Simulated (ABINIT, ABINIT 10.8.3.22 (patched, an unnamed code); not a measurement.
# A GW chain in ABINIT: BaTe (Fm-3m)

Aim: the G0W0 gap of BaTe (Fm-3m) on PBE, step by step.

Calculated with ABINIT 10.8.3.22 (patched build); PBE and many-body steps on it, plane waves.

Report form: the programs' logs are mostly left out.

The database entry behind the starting cell differs from later determinations by our own check (about 0.2 % short), so it need not match the best structure at ambient conditions.

### 1. The structure

It takes space group Fm-3m (No. 225, cubic). The conventional cell has a = 6.986 Å, b = 6.986 Å, c = 6.986 Å, α = 90.00°, β = 90.00°, γ = 90.00°. Ba has 6 Te at 3.49 Å nearest. Nearest to Te lie 6 Ba at 3.49 Å. Farther neighbours and most contacts between anions are not listed.

The cell and positions come from the Crystallography Open Database and are kept as given unless a step says otherwise. Spin-orbit coupling is left out unless a step names it.

### 2. Ground state

This step: ABINIT 10.8.3.22 (patched build); DFT, PBE, plane waves, norm-conserving pseudopotentials.

The ground-state density comes first.

File run.abi:

```
acell 3*1.0 Angstrom
rprim 
  -0.000000000000 3.493000000000 3.493000000000
  3.493000000000 -0.000000000000 3.493000000000
  3.493000000000 3.493000000000 -0.000000000000
ntypat 2
znucl 56 52
natom 2
typat 1 2
xred 
  0.000000000000 0.000000000000 0.000000000000
  0.500000000000 0.500000000000 0.500000000000
pp_dirpath "pseudos"
pseudos "Ba.upf, Te.upf"
ecut 34
ngkpt 6 6 6
nshiftk 1
shiftk 0 0 0
kptopt 1
chksymbreak 0
nband 18
occopt 1
tolvrs 1e-10
nstep 60
prtwf 0
optforces 0
optstress 0
indata_prefix "in"
outdata_prefix "out"
tmpdata_prefix "tmp"
```

Command:

```sh
$ abinit run.abi > log
```

Elapsed: 42 s, on 1 MPI rank of Arm Neoverse V2, shared host; peak memory 0.11 GiB.

This step gave:

```yaml
total_energy: -3621.3117 eV
gap: 1.541 eV
k_of_the_valence_top: 0, 0, 0
k_of_the_conduction_bottom: 0.5, 0.5, 0
least_direct_gap: 1.914 eV
```

The gap is indirect, with the least direct gap 0.37 eV higher.

### 3. Bands along the symmetry lines

Levels along a band path, at the cheap level, show where the edges lie and whether the meshes to come will hold them.

File run.abi:

```
acell 3*1.0 Angstrom
rprim 
  -0.000000000000 3.493000000000 3.493000000000
  3.493000000000 -0.000000000000 3.493000000000
  3.493000000000 3.493000000000 -0.000000000000
ntypat 2
znucl 56 52
natom 2
typat 1 2
xred 
  0.000000000000 0.000000000000 0.000000000000
  0.500000000000 0.500000000000 0.500000000000
pp_dirpath "pseudos"
pseudos "Ba.upf, Te.upf"
ecut 34
iscf -2
irdden 1
kptopt 0
nkpt 50
kpt 
  0.00000000 0.00000000 0.00000000
  0.06250000 0.00000000 0.06250000
  0.12500000 0.00000000 0.12500000
  0.18750000 0.00000000 0.18750000
  0.25000000 0.00000000 0.25000000
  0.31250000 0.00000000 0.31250000
  0.37500000 0.00000000 0.37500000
  0.43750000 0.00000000 0.43750000
  0.50000000 0.00000000 0.50000000
  0.51562500 0.03125000 0.51562500
  0.53125000 0.06250000 0.53125000
  0.54687500 0.09375000 0.54687500
  0.56250000 0.12500000 0.56250000
  0.57812500 0.15625000 0.57812500
  0.59375000 0.18750000 0.59375000
  0.60937500 0.21875000 0.60937500
  0.62500000 0.25000000 0.62500000
  0.37500000 0.37500000 0.75000000
  0.32812500 0.32812500 0.65625000
  0.28125000 0.28125000 0.56250000
  0.23437500 0.23437500 0.46875000
  0.18750000 0.18750000 0.37500000
  0.14062500 0.14062500 0.28125000
  0.09375000 0.09375000 0.18750000
  0.04687500 0.04687500 0.09375000
  0.00000000 0.00000000 0.00000000
  0.06250000 0.06250000 0.06250000
  0.12500000 0.12500000 0.12500000
  0.18750000 0.18750000 0.18750000
  0.25000000 0.25000000 0.25000000
  0.31250000 0.31250000 0.31250000
  0.37500000 0.37500000 0.37500000
  0.43750000 0.43750000 0.43750000
  0.50000000 0.50000000 0.50000000
  0.50000000 0.46875000 0.53125000
  0.50000000 0.43750000 0.56250000
  0.50000000 0.40625000 0.59375000
  0.50000000 0.37500000 0.62500000
  0.50000000 0.34375000 0.65625000
  0.50000000 0.31250000 0.68750000
  0.50000000 0.28125000 0.71875000
  0.50000000 0.25000000 0.75000000
  0.50000000 0.21875000 0.71875000
  0.50000000 0.18750000 0.68750000
  0.50000000 0.15625000 0.65625000
  0.50000000 0.12500000 0.62500000
  0.50000000 0.09375000 0.59375000
  0.50000000 0.06250000 0.56250000
  0.50000000 0.03125000 0.53125000
  0.50000000 0.00000000 0.50000000
istwfk *1
nband 20
nbdbuf 2
tolwfr 1e-08
nstep 40
prtwf 0
prtvol 0
indata_prefix "in"
outdata_prefix "out"
tmpdata_prefix "tmp"
```

Command:

```sh
$ abinit run.abi > log
```

Elapsed: 61 s, on 1 MPI rank; peak memory 0.15 GiB.

This step gave:

- gap: 1.541 eV
- k of the valence top: 0, 0, 0
- k of the conduction bottom: 0.5, 0, 0.5
- least direct gap: 1.914 eV

The gap is 1.541 eV, as in the run before at this level.

Electronic bands along the path, in eV, zero at the top of the highest filled band:

| point | band 10 | band 11 | band 12 | band 13 | band 14 | band 15 | band 16 | band 17 |
| --- | --- | --- | --- | --- | --- | --- | --- | --- |
| Γ | -9.54 | 0.00 | 0.00 | 0.00 | 2.95 | 2.96 | 2.96 | 2.96 |
| halfway | -9.22 | -1.51 | -0.30 | -0.30 | 2.10 | 3.81 | 3.97 | 4.60 |
| X | -9.34 | -1.11 | -0.37 | -0.37 | 1.54 | 4.48 | 4.70 | 5.65 |
| halfway | -9.28 | -1.10 | -0.69 | -0.50 | 1.86 | 4.80 | 5.08 | 5.55 |
| U | -9.14 | -1.26 | -1.04 | -0.76 | 2.59 | 5.04 | 5.22 | 5.24 |
| jump to K | -9.14 | -1.26 | -1.04 | -0.76 | 2.59 | 5.04 | 5.22 | 5.24 |
| halfway | -9.08 | -1.61 | -0.91 | -0.53 | 3.37 | 3.63 | 3.94 | 4.58 |
| Γ | -9.54 | 0.00 | 0.00 | 0.00 | 2.95 | 2.96 | 2.96 | 2.96 |
| halfway | -9.16 | -1.36 | -0.66 | -0.66 | 3.14 | 3.68 | 3.68 | 4.88 |
| L | -8.80 | -2.23 | -1.12 | -1.12 | 4.20 | 4.81 | 4.95 | 4.95 |
| halfway | -8.96 | -1.81 | -1.02 | -0.99 | 3.72 | 4.00 | 5.27 | 5.52 |
| W | -9.13 | -1.27 | -0.93 | -0.93 | 3.54 | 3.54 | 4.87 | 5.19 |
| halfway | -9.23 | -1.08 | -0.87 | -0.62 | 2.17 | 4.67 | 5.05 | 5.45 |
| X | -9.34 | -1.11 | -0.37 | -0.37 | 1.54 | 4.48 | 4.70 | 5.65 |

### 4. Empty states on the mesh, 2×2×2 mesh, 58 bands

The sums over transitions need many empty states on a uniform mesh; this step solves for them.

File run.abi:

```
acell 3*1.0 Angstrom
rprim 
  -0.000000000000 3.493000000000 3.493000000000
  3.493000000000 -0.000000000000 3.493000000000
  3.493000000000 3.493000000000 -0.000000000000
ntypat 2
znucl 56 52
natom 2
typat 1 2
xred 
  0.000000000000 0.000000000000 0.000000000000
  0.500000000000 0.500000000000 0.500000000000
pp_dirpath "pseudos"
pseudos "Ba.upf, Te.upf"
ecut 34
ngkpt 2 2 2
nshiftk 1
shiftk 0 0 0
kptopt 1
chksymbreak 0
iscf -2
irdden 1
istwfk *1
nband 58
nbdbuf 4
tolwfr 1e-09
nstep 60
prtvol 0
indata_prefix "in"
outdata_prefix "out"
tmpdata_prefix "tmp"
```

Command:

```sh
$ abinit run.abi > log
```

Run time: 21 s. Hardware: 1 MPI rank; peak memory 0.08 GiB.

Numbers from this step:

```yaml
gap: 1.541 eV
k_of_the_valence_top: 0, 0, 0
k_of_the_conduction_bottom: 0.5, 0.5, 0
least_direct_gap: 1.914 eV
k_points_computed: 3
lowest_point_of_the_top_converged_band_above_the_valence_top: 29.48 eV
```

On this mesh the gap is 1.541 eV.

### 5. Screening, 2×2×2 mesh, 54 bands, screening to 98 eV

The RPA dielectric matrix is built and inverted for each q.

This step: RPA screening on PBE, plane waves, norm-conserving pseudopotentials.

run.abi, as its differences from that of step 4:

```diff
@@ -20,10 +20,11 @@
 chksymbreak 0
-iscf -2
-irdden 1
 istwfk *1
-nband 58
-nbdbuf 4
-tolwfr 1e-09
-nstep 60
-prtvol 0
+occopt 1
+irdwfk 1
+optdriver 3
+nband 54
+ecuteps 3.6
+inclvkb 2
+awtr 1
+symchi 1
 indata_prefix "in"
```

Command:

```sh
$ abinit run.abi > log
```

Wall time 6.2 s (1 MPI rank); peak memory 0.19 GiB.

This step gave:

```yaml
eps_infinity_with_local_fields_on_this_mesh_along_the_program_s_q_direction: 11.44
the_same_without_local_fields: 13.84
plasma_frequency: 20.51 eV
plane_waves_in_the_screening_matrix: 169
```

Local fields lower ε∞ by 17 %. On a Γ-centred mesh this coarse the value itself is usually too large, while a short band sum pulls it down.

### 6. Self-energy, 2×2×2 mesh, 54 bands, screening to 98 eV

The self-energy is evaluated for the states that the input lists, and the levels follow from it, in one-shot runs by the linearised quasiparticle equation.

This step: G0W0 on PBE, plane waves, norm-conserving pseudopotentials.

run.abi, as its differences from that of step 5:

```diff
@@ -23,8 +23,17 @@
 irdwfk 1
-optdriver 3
+optdriver 4
 nband 54
+gwcalctyp 0
+ecutsigx 34
+symsigma 1
+nkptgw 2
+kptgw 
+  0.0000000000 0.0000000000 0.0000000000
+  0.5000000000 0.5000000000 0.0000000000
+bdgw 
+  11 17
+  12 15
 ecuteps 3.6
-inclvkb 2
-awtr 1
-symchi 1
+irdscr 1
+ppmodel 1
 indata_prefix "in"
```

Command:

```sh
$ abinit run.abi > log
```

Wall time 5.6 s (1 MPI rank); peak memory 0.23 GiB.

Numbers from this step:

| Item | Value |
| --- | --- |
| G0W0 gap on the points computed | 2.626 eV |
| starting gap on the mesh | 1.541 eV |
| k of the valence top | 0, 0, 0 |
| k of the conduction bottom | 0.5, 0.5, 0 |
| Z at the valence top | 0.804 |
| Z at the conduction bottom | 0.818 |
| least direct G0W0 gap on the computed points | 3.013 eV |

The gap on the mesh goes from 1.54 eV to 2.63 eV, a correction of +1.09 eV.

Limits: finite bands, cutoff and mesh; exchange with frozen shells missing; no spin-orbit coupling; coarse k mesh. v1 is the top filled band, c1 the lowest empty one. Levels before and after the correction, in eV, zero at the valence-band top of each column:

|  | conduction bottom | valence top |
| --- | --- | --- |
| Kohn-Sham | 1.54 | 0.00 |
| G0W0 | 2.63 | 0.00 |

|  | level | energy (eV) |
| --- | --- | --- |
| Kohn-Sham | Γ v3-v1 | 0.000 |
| Kohn-Sham | Γ c1 | 2.952 |
| Kohn-Sham | Γ c2-c4 | 2.958 |
| Kohn-Sham | (0.5 0.5 0) v2-v1 | -0.373 |
| Kohn-Sham | (0.5 0.5 0) c1 | 1.541 |
| Kohn-Sham | (0.5 0.5 0) c2 | 4.478 |
| G0W0 | Γ v3-v1 | 0.000 |
| G0W0 | Γ c1 | 3.990 |
| G0W0 | Γ c2-c4 | 4.289 |
| G0W0 | (0.5 0.5 0) v2-v1 | -0.387 |
| G0W0 | (0.5 0.5 0) c1 | 2.626 |
| G0W0 | (0.5 0.5 0) c2 | 6.249 |

### 7. Where the time went

Times are wall times on 1 MPI rank of Arm Neoverse V2, shared host, good to a factor of about two.

| step | time | share | memory (GiB) |
| --- | --- | --- | --- |
| ground state | 42 s | 31 % | 0.11 |
| bands along the symmetry lines | 61 s | 45 % | 0.15 |
| empty states on the mesh | 21 s | 16 % | 0.08 |
| screening | 6.2 s | 5 % | 0.19 |
| self-energy | 5.6 s | 4 % | 0.23 |

### 8. What came out

```yaml
pbe_gap: 1.54 eV, indirect
g0w0_gap_on_the_mesh: 2.63 eV
gw_settings: 2×2×2 mesh, 54 bands, screening to 98 eV, Godby-Needs plasmon pole
known_limits: not at the basis limit; exchange with frozen shells missing; no spin-orbit coupling; coarse k mesh
```

What this shows: G0W0 moves the gap on the mesh from 1.54 eV to 2.63 eV (+1.09 eV), with Z of 0.80 and 0.82 at the edges. Local fields lower the RPA ε∞ on this mesh from 13.84 to 11.44; a Γ-centred mesh this coarse tends to raise both, most where the direct gap is narrow, while a short band sum lowers them. Only 2 of the mesh's irreducible points were corrected, so a valley elsewhere could overtake. Bands and cutoff are finite, so the gap is not at the basis limit. The miss can reach some tenths of an eV and take either sign; the mesh is an error of its own. In the G0W0 run levels were corrected at 2 k points alone, so a gap called «on the mesh» is the least over those, and an edge elsewhere would be missed. The 2×2×2 mesh is coarse for this cell, which bears on the long-range parts of exchange and screening. The norm-conserving file of at least one element keeps a d shell over frozen s and p shells of the same row. Exchange with those shells is missing from the self-energy, an error of 0.3 to 0.9 eV in cases checked, whose sign depends on which edge lies on those atoms. The many-body steps are scalar-relativistic: spin-orbit coupling is not in them.

[Paths, hosts, dates, memory and timing lines, banners, echoed tables and standing remarks are left out of the program output.]

[Logs are printed without paths, hosts, clocks, repeated set-up lines and the standing remarks that a program may print on its own settings, such as how far it seeks lower states.]

[Runs of the session that timed out or met a known fault of the program may be left out.]

[Hosts, paths, dates, database ids (printed as entryN), source tags and the programs' standing remarks are cut or masked in the printed files.]

[G0W0 gaps are taken among the corrected bands and points alone; a level outside them can change the order at an edge.]

[Where the unnamed code stands beside ABINIT at settings called matched, ABINIT's density can come from a denser mesh and the files from another edition; pairs whose starting gaps differed by over 0.03 eV were left out, so agreement reads better than it is.]
